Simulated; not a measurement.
## O_i (8-fold void) in Al2O3 (R-3c), charge +1

How does the lattice of Al2O3 (R-3c) respond to O_i (8-fold void) at charge +1, and which states lie at the filling edge? The model is a cell of 80 host atoms with 1 O put in.

Program: an electronic-structure code. Level of theory: plane-wave PAW DFT, LDA; relaxation and single points of a defect supercell at fixed charge in a uniform background. Results are calculated unless marked as measured.

### Step 1. The structure

The cell holds 81 atoms: 32 Al and 49 O. Its edges and angles: a = 10.183 Å, b = 10.183 Å, c = 10.183 Å, α = 55.3°, β = 55.3°, γ = 55.3°. It derives from Al2O3 (space group R-3c). Nearest the centre at fractional (0.495, 0.496, 0.009): O81 at 0.00 Å, Al63 at 1.91 Å, Al12 at 1.91 Å, O47 at 1.91 Å, O10 at 1.91 Å, O59 at 1.97 Å, O28 at 1.97 Å, O75 at 2.02 Å. The cell carries charge +1.

Structure file:

```xyz
81
Lattice="4.7292 2.7304 8.5945 -4.7292 2.7304 8.5945 0.0000 -5.4609 8.5945" Properties=species:S:1:pos:R:3 pbc="T T T"
Al    0.0000    0.0000    8.3536
Al    0.0000    0.0000   10.9842
Al    0.0000    0.0000    1.9077
Al    0.0000    0.0000    4.5382
O     0.9181   -1.3652    5.3716
O     1.6414    0.1125    7.5202
O    -1.6414   -0.1125    5.3716
O     0.7232    1.4777    5.3716
O    -0.7232   -1.4777    7.5202
O    -0.9181    1.3652    7.5202
Al    0.0000   -2.7304   12.6508
Al    0.0000   -2.7304   15.2814
Al    0.0000   -2.7304    6.2049
Al    0.0000   -2.7304    8.8355
O     0.9181   -4.0956    9.6689
O     1.6414   -2.6179   11.8175
O    -1.6414   -2.8430    9.6689
O     0.7232   -1.2527    9.6689
O    -0.7232   -4.2082   11.8175
O    -0.9181   -1.3652   11.8175
Al   -2.3646    1.3652   12.6508
Al   -2.3646    1.3652   15.2814
Al   -2.3646    1.3652    6.2049
Al   -2.3646    1.3652    8.8355
O    -1.4465    0.0000    9.6689
O    -0.7232    1.4777   11.8175
O    -4.0060    1.2527    9.6689
O    -1.6414    2.8430    9.6689
O    -3.0879   -0.1125   11.8175
O    -3.2828    2.7304   11.8175
Al   -2.3646   -1.3652   16.9481
Al   -2.3646   -1.3652   19.5787
Al   -2.3646   -1.3652   10.5022
Al   -2.3646   -1.3652   13.1328
O    -1.4465   -2.7304   13.9661
O    -0.7232   -1.2527   16.1148
O    -4.0060   -1.4777   13.9661
O    -1.6414    0.1125   13.9661
O    -3.0879   -2.8430   16.1148
O    -3.2828    0.0000   16.1148
Al    2.3646    1.3652   12.6508
Al    2.3646    1.3652   15.2814
Al    2.3646    1.3652    6.2049
Al    2.3646    1.3652    8.8355
O     3.2828    0.0000    9.6689
O     4.0060    1.4777   11.8175
O     0.7232    1.2527    9.6689
O     3.0879    2.8430    9.6689
O     1.6414   -0.1125   11.8175
O     1.4465    2.7304   11.8175
Al    2.3646   -1.3652   16.9481
Al    2.3646   -1.3652   19.5787
Al    2.3646   -1.3652   10.5022
Al    2.3646   -1.3652   13.1328
O     3.2828   -2.7304   13.9661
O     4.0060   -1.2527   16.1148
O     0.7232   -1.4777   13.9661
O     3.0879    0.1125   13.9661
O     1.6414   -2.8430   16.1148
O     1.4465    0.0000   16.1148
Al    0.0000    2.7304   16.9481
Al    0.0000    2.7304   19.5787
Al    0.0000    2.7304   10.5022
Al    0.0000    2.7304   13.1328
O     0.9181    1.3652   13.9661
O     1.6414    2.8430   16.1148
O    -1.6414    2.6179   13.9661
O     0.7232    4.2082   13.9661
O    -0.7232    1.2527   16.1148
O    -0.9181    4.0956   16.1148
Al    0.0000    0.0000   21.2454
Al    0.0000    0.0000   23.8760
Al    0.0000    0.0000   14.7995
Al    0.0000    0.0000   17.4301
O     0.9181   -1.3652   18.2634
O     1.6414    0.1125   20.4120
O    -1.6414   -0.1125   18.2634
O     0.7232    1.4777   18.2634
O    -0.7232   -1.4777   20.4120
O    -0.9181    1.3652   20.4120
O    -0.0051    2.6548    8.5946
```

Screening for the image-charge correction: ε∞ = (3.25, 3.25, 3.21), ε0 = (9.37, 9.37, 11.31), computed on the host (DFPT, LDA).

The cell's shortest repeat is 9.5 Å.

Spin is on, and the cell's moment is fixed at 1 μB.

### Step 2. Geometry, LDA

Each atom starts 0.03 Å or so off its site in a random direction. Forces are taken at one point at (¼, ¼, ¼). The cell holds 1 electron fewer than the neutral one, with a uniform background that keeps it neutral on the whole. The electron count is odd, so at least one spin is unpaired; this run locks the moment at 1 μB.

Contents of qp1_M1.relax/input.yaml:

```yaml
crystal:
  lattice:
    - [2.36462082, 1.36521447, 4.29727071]
    - [-2.36462082, 1.36521447, 4.29727071]
    - [0.0, -2.73042893, 4.29727071]
  atoms:
    - { symbol: Al, position: [0.6479746, 0.6479746, 0.6479746] }
    - { symbol: Al, position: [0.8520254, 0.8520254, 0.8520254] }
    - { symbol: Al, position: [0.1479746, 0.1479746, 0.1479746] }
    - { symbol: Al, position: [0.3520254, 0.3520254, 0.3520254] }
    - { symbol: O, position: [0.44414136, 0.05585864, 0.75] }
    - { symbol: O, position: [0.94414136, 0.25, 0.55585864] }
    - { symbol: O, position: [0.05585864, 0.75, 0.44414136] }
    - { symbol: O, position: [0.75, 0.44414136, 0.05585864] }
    - { symbol: O, position: [0.25, 0.55585864, 0.94414136] }
    - { symbol: O, position: [0.55585864, 0.94414136, 0.25] }
  supercell: [2, 2, 2]
  defects:
    - { interstitial: { symbol: O, position: [0.494839, 0.495925, 0.009237] } }
total_charge: 1
basis:
  ecutwfc: 420
  xc_grid: 2
hamiltonian:
  xc: lda
kpoints:
  mp_grid: { grid: [1, 1, 1], shift: [0.25, 0.25, 0.25] }
magnetization:
  spin_polarized: true
  initial_magnetization: 1
  spin_locking: { lock_magnetization: hard }
scf:
  occupations: { method: fixed }
  max_iter: 80
output:
  forces: true
  charged_corrections: { epsilon: [3.25, 3.25, 3.21], static_epsilon: [9.37, 9.37, 11.31] }
relax:
  f_tol: 0.02
  max_steps: 80
  random_displacement: { amplitude: 0.03, seed: 3648 }
checkpoint:
  write: "../qp1_M1.relax.run"
  compress: false
  write_wavefunctions: true
  write_every: 100000
```

Started as:

```bash
> dft run input.yaml --threads 4 --pin off --max-ram 6594MiB --backend cpu --events-out ev --progress --plain --runs-dir out
```

Numbers of over 12 decimals in the logs are rounded to 6 here.

Output:

```text
[... repeated set-up lines and file paths are left out, and long positions are rounded to six places ...]
Engine: dft, aarch64-unknown-linux-gnu
Pseudopotentials: kind: paw
Pseudopotential: Al, paw, valence charge 3, recommended cutoff 420 eV (normal), Al.paw
Pseudopotential: O, paw, valence charge 6, recommended cutoff 420 eV (normal), O.paw
Functional definition: SPW92
  exchange = slater_x
  correlation = pw_c
Crystal: 81 atoms, lattice volume = 665.881 Å³
Basis set: ecut = 420 eV, 12965 PW (Γ), exchange–correlation on 144×144×144 points (8 copies of the dense FFT grid, shifted against one another)
Bands: 276, of which v1, the nominal top of the filled ones, is band 195 counted from 1 (194 counted from 0)
Symmetry: 1 space group operations
k-points: 1
Non-local potential: Al, projectors of the file, l = 0: 2, l = 1: 2, l = 2: 1
Non-local potential: O, projectors of the file, l = 0: 2, l = 1: 2, l = 2: 1
PAW form: soft (Blöchl's): semilocal exchange-correlation on the pseudo side does not see the compensation charge
PAW frozen core: Al, regenerated for the run's functional, and the local potential with it (the file was generated under x = pbe(κ = 0.804, μ = 0.219515), c = pbe(β = 0.066725))
PAW frozen core: O, regenerated for the run's functional, and the local potential with it (the file was generated under x = pbe(κ = 0.804, μ = 0.219515), c = pbe(β = 0.066725))
PAW one-centre angular grid: Al, 110 points (default); XC on 64 Gauss nodes
PAW one-centre angular grid: O, 110 points (default); XC on 64 Gauss nodes
Initial density: superposition of atomic densities (chi_scale 0.1, normalization cell, long waves kept (reshape's long-wave potential 0.20 eV rms))
Starting moments: Σ|m| = 1 μB on 81 of 81 sites
Initial wavefunctions: pseudopotential atomic-orbital guess
Functional: x = slater, c = lda
SCF iter   1: F=—  HF=-43788.038354 eV  |F-HF|=—  |Δ(HF+E_count)|=         —  Δρ=6.84e-2 (↑6.51e-2 ↓6.84e-2)  dr2=1.10e2  dr2_m=9.10e-1  M=1.000 μB ∫|m|=1.032 μB  β_m=0.30  ethr=3.10e-3  ⟨swp⟩=4.0  Hψ=1670  notcnv=0  defer=158
preconditioner: auto → Resta (q_TF=auto, 2.495 Å⁻¹)  ε∞=3.3  [insulator: Δε(μ)=0.071 eV  Ē_g=18.654 eV  n_scr=174 (ndim 8)  ℏωp=28.4 eV  f_vac=0.000  ε∞_Penn≈3.3]
spin=Collinear: Resta preconditioning applied to the charge; magnetization (m = ρ↑ − ρ↓) channel mixes plain (no charge-response kernel on spin).
SCF iter   2: F=—  HF=-43760.980135 eV  |F-HF|=—  |Δ(HF+E_count)|=    2.71e1  Δρ=3.40e-2 (↑3.40e-2 ↓3.13e-2)  dr2=2.48e1  dr2_m=5.33e-1  M=1.000 μB ∫|m|=1.027 μB  β_m=0.41  ethr=3.10e-3  ⟨swp⟩=3.0  Hψ=941  notcnv=0  defer=159
SCF iter   3: F=—  HF=-43754.016796 eV  |F-HF|=—  |Δ(HF+E_count)|=    6.96e0  Δρ=2.49e-2 (↑2.49e-2 ↓1.65e-2)  dr2=5.87e0  dr2_m=5.05e-1  M=1.000 μB ∫|m|=1.238 μB  β_m=0.43  ethr=3.10e-3  ⟨swp⟩=2.0  Hψ=905  notcnv=0  defer=159
SCF iter   4: F=—  HF=-43753.159654 eV  |F-HF|=—  |Δ(HF+E_count)|=   8.57e-1  Δρ=1.53e-2 (↑1.53e-2 ↓1.24e-2)  dr2=2.85e0  dr2_m=1.54e-1  M=1.000 μB ∫|m|=1.169 μB  β_m=0.44  ethr=1.51e-3  ⟨swp⟩=2.5  Hψ=641  notcnv=0  defer=158
SCF iter   5: F=—  HF=-43752.864971 eV  |F-HF|=—  |Δ(HF+E_count)|=   2.95e-1  Δρ=1.57e-2 (↑1.57e-2 ↓9.49e-3)  dr2=2.17e0  dr2_m=2.65e-1  M=1.000 μB ∫|m|=1.073 μB  β_m=0.38  ethr=7.32e-4  ⟨swp⟩=2.5  Hψ=676  notcnv=0  defer=159
SCF iter   6: F=—  HF=-43752.665435 eV  |F-HF|=—  |Δ(HF+E_count)|=   2.00e-1  Δρ=1.10e-2 (↑1.10e-2 ↓3.25e-3)  dr2=6.87e-1  dr2_m=1.44e-1  M=1.000 μB ∫|m|=1.260 μB  β_m=0.37  ethr=5.59e-4  ⟨swp⟩=2.0  Hψ=488  notcnv=0  defer=159
SCF iter   7: F=—  HF=-43752.640865 eV  |F-HF|=—  |Δ(HF+E_count)|=   2.46e-2  Δρ=1.14e-2 (↑1.14e-2 ↓2.15e-3)  dr2=6.92e-1  dr2_m=1.53e-1  M=1.000 μB ∫|m|=1.325 μB  β_m=0.33  ethr=1.77e-4  ⟨swp⟩=2.0  Hψ=552  notcnv=0  defer=159
SCF iter   8: F=—  HF=-43752.618719 eV  |F-HF|=—  |Δ(HF+E_count)|=   2.21e-2  Δρ=9.75e-3 (↑9.75e-3 ↓9.08e-4)  dr2=3.90e-1  dr2_m=1.34e-1  M=1.000 μB ∫|m|=1.363 μB  β_m=0.67  ethr=1.77e-4  ⟨swp⟩=1.5  Hψ=402  notcnv=0  defer=156
SCF iter   9: F=—  HF=-43752.636239 eV  |F-HF|=—  |Δ(HF+E_count)|=   1.75e-2  Δρ=9.57e-3 (↑9.57e-3 ↓1.08e-3)  dr2=3.52e-1  dr2_m=1.46e-1  M=1.000 μB ∫|m|=1.622 μB  β_m=0.10  ethr=1.00e-4  ⟨swp⟩=2.0  Hψ=550  notcnv=0  defer=156
SCF iter  10: F=—  HF=-43752.651657 eV  |F-HF|=—  |Δ(HF+E_count)|=   1.54e-2  Δρ=8.36e-3 (↑8.36e-3 ↓1.47e-3)  dr2=2.27e-1  dr2_m=1.31e-1  M=1.000 μB ∫|m|=1.759 μB  β_m=0.92  ethr=9.05e-5  ⟨swp⟩=2.0  Hψ=404  notcnv=0  defer=156
SCF iter  11: F=—  HF=-43752.644223 eV  |F-HF|=—  |Δ(HF+E_count)|=   7.43e-3  Δρ=9.57e-3 (↑9.57e-3 ↓1.62e-3)  dr2=3.23e-1  dr2_m=1.48e-1  M=1.000 μB ∫|m|=1.574 μB  β_m=0.71  ethr=5.84e-5  ⟨swp⟩=2.5  Hψ=746  notcnv=0  defer=157
SCF iter  12: F=—  HF=-43752.702228 eV  |F-HF|=—  |Δ(HF+E_count)|=   5.80e-2  Δρ=6.73e-3 (↑6.73e-3 ↓1.75e-3)  dr2=2.25e-1  dr2_m=7.47e-2  M=1.000 μB ∫|m|=1.949 μB  β_m=0.31  ethr=5.84e-5  ⟨swp⟩=2.0  Hψ=960  notcnv=0  defer=158
SCF iter  13: F=—  HF=-43752.719065 eV  |F-HF|=—  |Δ(HF+E_count)|=   1.68e-2  Δρ=4.95e-3 (↑4.95e-3 ↓1.19e-3)  dr2=1.12e-1  dr2_m=3.79e-2  M=1.000 μB ∫|m|=2.075 μB  β_m=0.43  ethr=5.79e-5  ⟨swp⟩=2.0  Hψ=793  notcnv=0  defer=157
SCF iter  14: F=—  HF=-43752.713180 eV  |F-HF|=—  |Δ(HF+E_count)|=   5.88e-3  Δρ=2.95e-3 (↑2.22e-3 ↓2.95e-3)  dr2=2.07e-2  dr2_m=3.27e-2  M=1.000 μB ∫|m|=2.296 μB  β_m=0.55  ethr=2.87e-5  ⟨swp⟩=3.0  Hψ=797  notcnv=0  defer=159
SCF iter  15: F=—  HF=-43752.725755 eV  |F-HF|=—  |Δ(HF+E_count)|=   1.26e-2  Δρ=2.08e-3 (↑6.59e-4 ↓2.08e-3)  dr2=8.98e-3  dr2_m=8.45e-3  M=1.000 μB ∫|m|=2.279 μB  β_m=0.78  ethr=5.33e-6  ⟨swp⟩=3.0  Hψ=882  notcnv=0  defer=159
SCF iter  16: F=—  HF=-43752.731250 eV  |F-HF|=—  |Δ(HF+E_count)|=   5.49e-3  Δρ=1.20e-3 (↑1.20e-3 ↓1.14e-3)  dr2=7.67e-3  dr2_m=5.37e-3  M=1.000 μB ∫|m|=2.219 μB  β_m=0.85  ethr=2.31e-6  ⟨swp⟩=2.5  Hψ=876  notcnv=0  defer=159
SCF iter  17: F=—  HF=-43752.732788 eV  |F-HF|=—  |Δ(HF+E_count)|=   1.54e-3  Δρ=6.78e-4 (↑6.78e-4 ↓6.16e-4)  dr2=5.98e-3  dr2_m=8.07e-4  M=1.000 μB ∫|m|=2.231 μB  β_m=0.82  ethr=1.97e-6  ⟨swp⟩=3.0  Hψ=796  notcnv=0  defer=159
SCF iter  18: F=—  HF=-43752.732389 eV  |F-HF|=—  |Δ(HF+E_count)|=   3.98e-4  Δρ=7.76e-4 (↑3.82e-4 ↓7.76e-4)  dr2=3.84e-3  dr2_m=1.08e-3  M=1.000 μB ∫|m|=2.240 μB  β_m=0.77  ethr=1.54e-6  ⟨swp⟩=2.5  Hψ=795  notcnv=0  defer=159
SCF iter  19: F=—  HF=-43752.731892 eV  |F-HF|=—  |Δ(HF+E_count)|=   4.97e-4  Δρ=2.29e-4 (↑2.29e-4 ↓2.12e-4)  dr2=2.56e-4  dr2_m=2.15e-4  M=1.000 μB ∫|m|=2.235 μB  β_m=0.68  ethr=9.88e-7  ⟨swp⟩=2.0  Hψ=793  notcnv=0  defer=159
[...]
relax step   6: F+E_penalty+E_count = -43755.08584708 eV  Δ(F+E_penalty+E_count) = -2.182e-1 eV  max|allowed force component| = 3.781e0 eV/Å  Δτ_max = 0.1984 Å  (7 SCF iters, dr2 threshold 1.00e-4 eV, accepted)
relax step   7: F+E_penalty+E_count = -43755.77996772 eV  Δ(F+E_penalty+E_count) = -6.941e-1 eV  max|allowed force component| = 1.231e0 eV/Å  Δτ_max = 0.2000 Å  (7 SCF iters, dr2 threshold 1.00e-4 eV, accepted)
relax step   8: F+E_penalty+E_count = -43755.97257680 eV  Δ(F+E_penalty+E_count) = -1.926e-1 eV  max|allowed force component| = 3.990e-1 eV/Å  Δτ_max = 0.2000 Å  (7 SCF iters, dr2 threshold 1.00e-4 eV, accepted)
relax step   9: F+E_penalty+E_count = -43755.92586591 eV  Δ(F+E_penalty+E_count) = +4.671e-2 eV  max|allowed force component| = 9.258e-1 eV/Å  Δτ_max = 0.1668 Å  (7 SCF iters, dr2 threshold 1.67e-5 eV, rejected (line search))
relax step  10: F+E_penalty+E_count = -43755.99473074 eV  Δ(F+E_penalty+E_count) = -2.215e-2 eV  max|allowed force component| = 3.049e-1 eV/Å  Δτ_max = 0.0520 Å  (9 SCF iters, accepted)
relax step  11: F+E_penalty+E_count = -43756.00107581 eV  Δ(F+E_penalty+E_count) = -6.345e-3 eV  max|allowed force component| = 2.808e-2 eV/Å  Δτ_max = 0.0164 Å  (6 SCF iters, dr2 threshold 9.76e-6 eV, accepted)
SCF iter   1: F=—  HF=-43756.000947 eV  |F-HF|=—  |Δ(HF+E_count)|=         —  Δρ=2.16e-4 (↑1.89e-4 ↓2.16e-4)  dr2=3.64e-4  dr2_m=5.45e-5  M=1.000 μB ∫|m|=1.070 μB  β_m=0.30  ethr=1.52e-6  ⟨swp⟩=4.0  Hψ=1079  notcnv=0  defer=159
SCF iter   2: F=—  HF=-43756.000884 eV  |F-HF|=—  |Δ(HF+E_count)|=   6.31e-5  Δρ=1.30e-4 (↑1.30e-4 ↓1.28e-4)  dr2=1.31e-4  dr2_m=2.18e-5  M=1.000 μB ∫|m|=1.070 μB  β_m=0.50  ethr=9.37e-8  ⟨swp⟩=2.0  Hψ=957  notcnv=0  defer=153
SCF iter   3: F=—  HF=-43756.000851 eV  |F-HF|=—  |Δ(HF+E_count)|=   3.26e-5  Δρ=4.96e-5 (↑3.84e-5 ↓4.96e-5)  dr2=2.10e-5  dr2_m=3.24e-6  M=1.000 μB ∫|m|=1.070 μB  β_m=0.51  ethr=3.38e-8  ⟨swp⟩=2.0  Hψ=789  notcnv=0  defer=152
SCF iter   4: F=—  HF=-43756.001354 eV  |F-HF|=—  |Δ(HF+E_count)|=   5.03e-4  Δρ=9.42e-6 (↑7.93e-6 ↓9.42e-6)  dr2=1.07e-6  dr2_m=5.76e-8  M=1.000 μB ∫|m|=1.070 μB  β_m=0.58  ethr=5.39e-9  ⟨swp⟩=2.0  Hψ=789  notcnv=0  defer=152
SCF iter   5: F=—  HF=-43756.001354 eV  |F-HF|=—  |Δ(HF+E_count)|=   1.79e-7  Δρ=4.96e-6 (↑3.48e-6 ↓4.96e-6)  dr2=3.39e-7  dr2_m=1.64e-8  M=1.000 μB ∫|m|=1.070 μB  β_m=0.59  ethr=2.75e-10  ⟨swp⟩=2.0  Hψ=789  notcnv=0  defer=152
SCF iter   6: F=-43756.001354 eV  HF=-43756.001354 eV  |F-HF|=1.71e-8  |Δ(HF+E_count)|=   6.99e-8  Δρ=1.36e-6 (↑1.03e-6 ↓1.36e-6)  dr2=2.58e-8  dr2_m=1.35e-9  M=1.000 μB ∫|m|=1.070 μB  ethr=2.57e-11  ⟨swp⟩=2.0  Hψ=1524  notcnv=0
SCF 12 converged in 6 iterations: F = -43756.001354 eV  dr2 = 2.58e-8
relax step  12: F+E_penalty+E_count = -43756.00135380 eV  Δ(F+E_penalty+E_count) = -2.780e-4 eV  max|allowed force component| = 1.510e-2 eV/Å  Δτ_max = 0.0040 Å  (6 SCF iters, accepted)
NSCF: frozen V_eff on 1 k-points
the band table was solved once a step of the walk had ended and its energy, with any forces and stress, was formed, with the checks that follow a solve (2814 applications of the Hamiltonian). They found nothing against the state; [...]
SCF converged after 6 iterations
Stability checked in part: among states of this total moment the steps that led to this state did not find it unstable. No probe was made; neither looks for a lower state of another moment (fixed_total_moment; see scf.lower_state_search)
Magnetization: 1.0000 μB (195.0000 up, 194.0000 down)
Absolute magnetization: 1.0730 μB (∫|ρ↑−ρ↓|, with the PAW one-centre terms)
Spin contamination: 0.0013 ħ² per cell (⟨S²⟩ above its minimum at these occupations)
Per-site moments (μB) at R_I (Å): [(-0.000117605, 0.756408), (-0.000172348, 0.752380), (-4.004933904836819e-5, 0.755581), [... 78 left out ...]
Free energy (F): -43756.001354 eV
Harris-Foulkes:  -43756.001354 eV  (|F-HF|=1.71e-8)
Internal energy: -43756.001354 eV  (E = F + TS)
E sigma→0 (E₀):  -43756.001354 eV
Fermi energy:    7.991626 (↑ 7.991626, ↓ 7.988544) eV
--- Per-component energies (eV) ---
  E_band       = 520.200961
  E_kinetic    = 9617.268433
  E_local      = -16000.158944  (includes V_loc(G=0)·N_el)
  E_nonlocal   = 2767.300789
  E_hartree    = 5871.898646
  E_xc         = -4906.952422
  E_vxc        = -5631.023675  (∫ρ·V_xc dr)
  E_paw        = -21436.065273  (= ΣΔE_a)
  E_vpaw       = -1977.108717  (= ΣTr[D̂ρ^β])
  E_aug_tail   = 0.126416  (compensation charges beyond the density's cutoff)
  E_ewald      = -19675.951081
  E_core_change = 6.532082  (= ΣΔE_core)
  E_smearing   = -0.000000  (= −TS)
  E_closure    = -0.000000  (closes the sum)
  E_deformation_potential = 19.262495  (in the stress; not in F)
  Σ components = -43756.001354   (vs F -43756.001354, Δ=0.00e0)
--- Forces (eV/Å), atoms counted from 1 ---
  atom   1  Al     0.00255576    -0.00916878    -0.00539573
  atom   2  Al     0.00599729    -0.00929897     0.00660103
  [... 7 atoms left out ...]
  atom  10  O      0.00412686     0.00764600    -0.00165037
  [... 1 atom left out ...]
  atom  12  Al     0.01202170     0.00047656    -0.00242391
  [... 15 atoms left out ...]
  atom  28  O      0.00200146    -0.01109778     0.00637492
  [... 7 atoms left out ...]
  atom  36  O     -0.00187799    -0.00143010     0.00723221
  [... 10 atoms left out ...]
  atom  47  O     -0.00480762     0.00165774     0.00173493
  [... 11 atoms left out ...]
  atom  59  O     -0.00454544    -0.00068616    -0.00070763
  [... 3 atoms left out ...]
  atom  63  Al     0.01260923     0.01444145     0.00961552
  [... 11 atoms left out ...]
  atom  75  O     -0.00154290    -0.00189111     0.00491087
  [... 5 atoms left out ...]
  atom  81  O     -0.00484066     0.00002704    -0.01389778
  max |Σ_I F_I| component: 8.86e-5 eV/Å
--- Charged-cell corrections in eV (Makov–Payne, q = +1.000 e, ε = [9.370, 9.370, 11.310]) ---
  F (periodic)     = -43756.001354  (uncorrected; the corrections below are reported, never added to it)
  E_corr1          = +0.238692  (monopole, q²α_M/2ε̄L, of the cell on which ε is isotropic)
  F Makov-Payne    = -43755.762661  (F + E_corr1; no measured alignment; for a localised charge, not one spread in a band: unchecked)
  no potential alignment in this run, which stands beside a crystal: run the host's input off dft write-host-input, and read the two finished runs by dft place-levels (neither reads a slab, a wire or a sheet, whose cell leaves a vacuum)
--- Band table (eV) ---
  k-point 0 ↑: bands = ["-15.9822", "-11.2737", "-10.7538", "-10.4046", [... 268 left out ...] "20.9740", "21.0274", "21.0740", "21.1111"]
  k-point 0 ↓: bands = ["-15.6097", "-11.2626", "-10.7393", "-10.3703", [... 268 left out ...] "20.9843", "21.0351", "21.0820", "21.1183"]
--- Relaxed structure (12 steps of the walk, 11 accepted, 0 SCFs on fresh bases) ---
  F+E_penalty+E_count = -43756.00135380 eV   max|allowed force component| = 1.510e-2 eV/Å
  atoms:
    - { symbol: Al, position: [0.323141, 0.321493, 0.324907] }
    - { symbol: Al, position: [0.427447, 0.423569, 0.427395] }
    [... 7 atoms left out ...]
    - { symbol: O, position: [0.266996, 0.469094, 0.130725] }
    [... 1 atom left out ...]
    - { symbol: Al, position: [0.423370, 0.427263, 0.927484] }
    [... 15 atoms left out ...]
    - { symbol: O, position: [0.335624, 0.751798, 0.032814] }
    [... 7 atoms left out ...]
    - { symbol: O, position: [0.466240, 0.629495, 0.775859] }
    [... 10 atoms left out ...]
    - { symbol: O, position: [0.540246, 0.361732, 0.231001] }
    [... 11 atoms left out ...]
    - { symbol: O, position: [0.623441, 0.281137, 0.972783] }
    [... 3 atoms left out ...]
    - { symbol: Al, position: [0.614233, 0.550721, 0.081245] }
    [... 11 atoms left out ...]
    - { symbol: O, position: [0.739696, 0.522367, 0.868666] }
    [... 5 atoms left out ...]
    - { symbol: O, position: [0.456234, 0.595770, 0.026750] }
```

Elapsed: 3.2 min, on 4 threads of Arm Neoverse V2, shared host; peak memory 2.2 GiB; 13 min of CPU time.

(Continued in part 2 of 2.)

[Logs are printed without paths, hosts, clocks, repeated set-up lines and the standing remarks that a program may print on its own settings, such as how far it seeks lower states.]

[Hosts, paths, dates, database ids (printed as entryN), source tags and the programs' standing remarks are cut or masked in the printed files.]

[A defect's name tells the site on which it was built; relaxed atoms can leave that site.]

[For some hosts the program warned that the k-mesh of the response run may be too coarse for force constants and the static dielectric constant; such warnings are not shown here.]
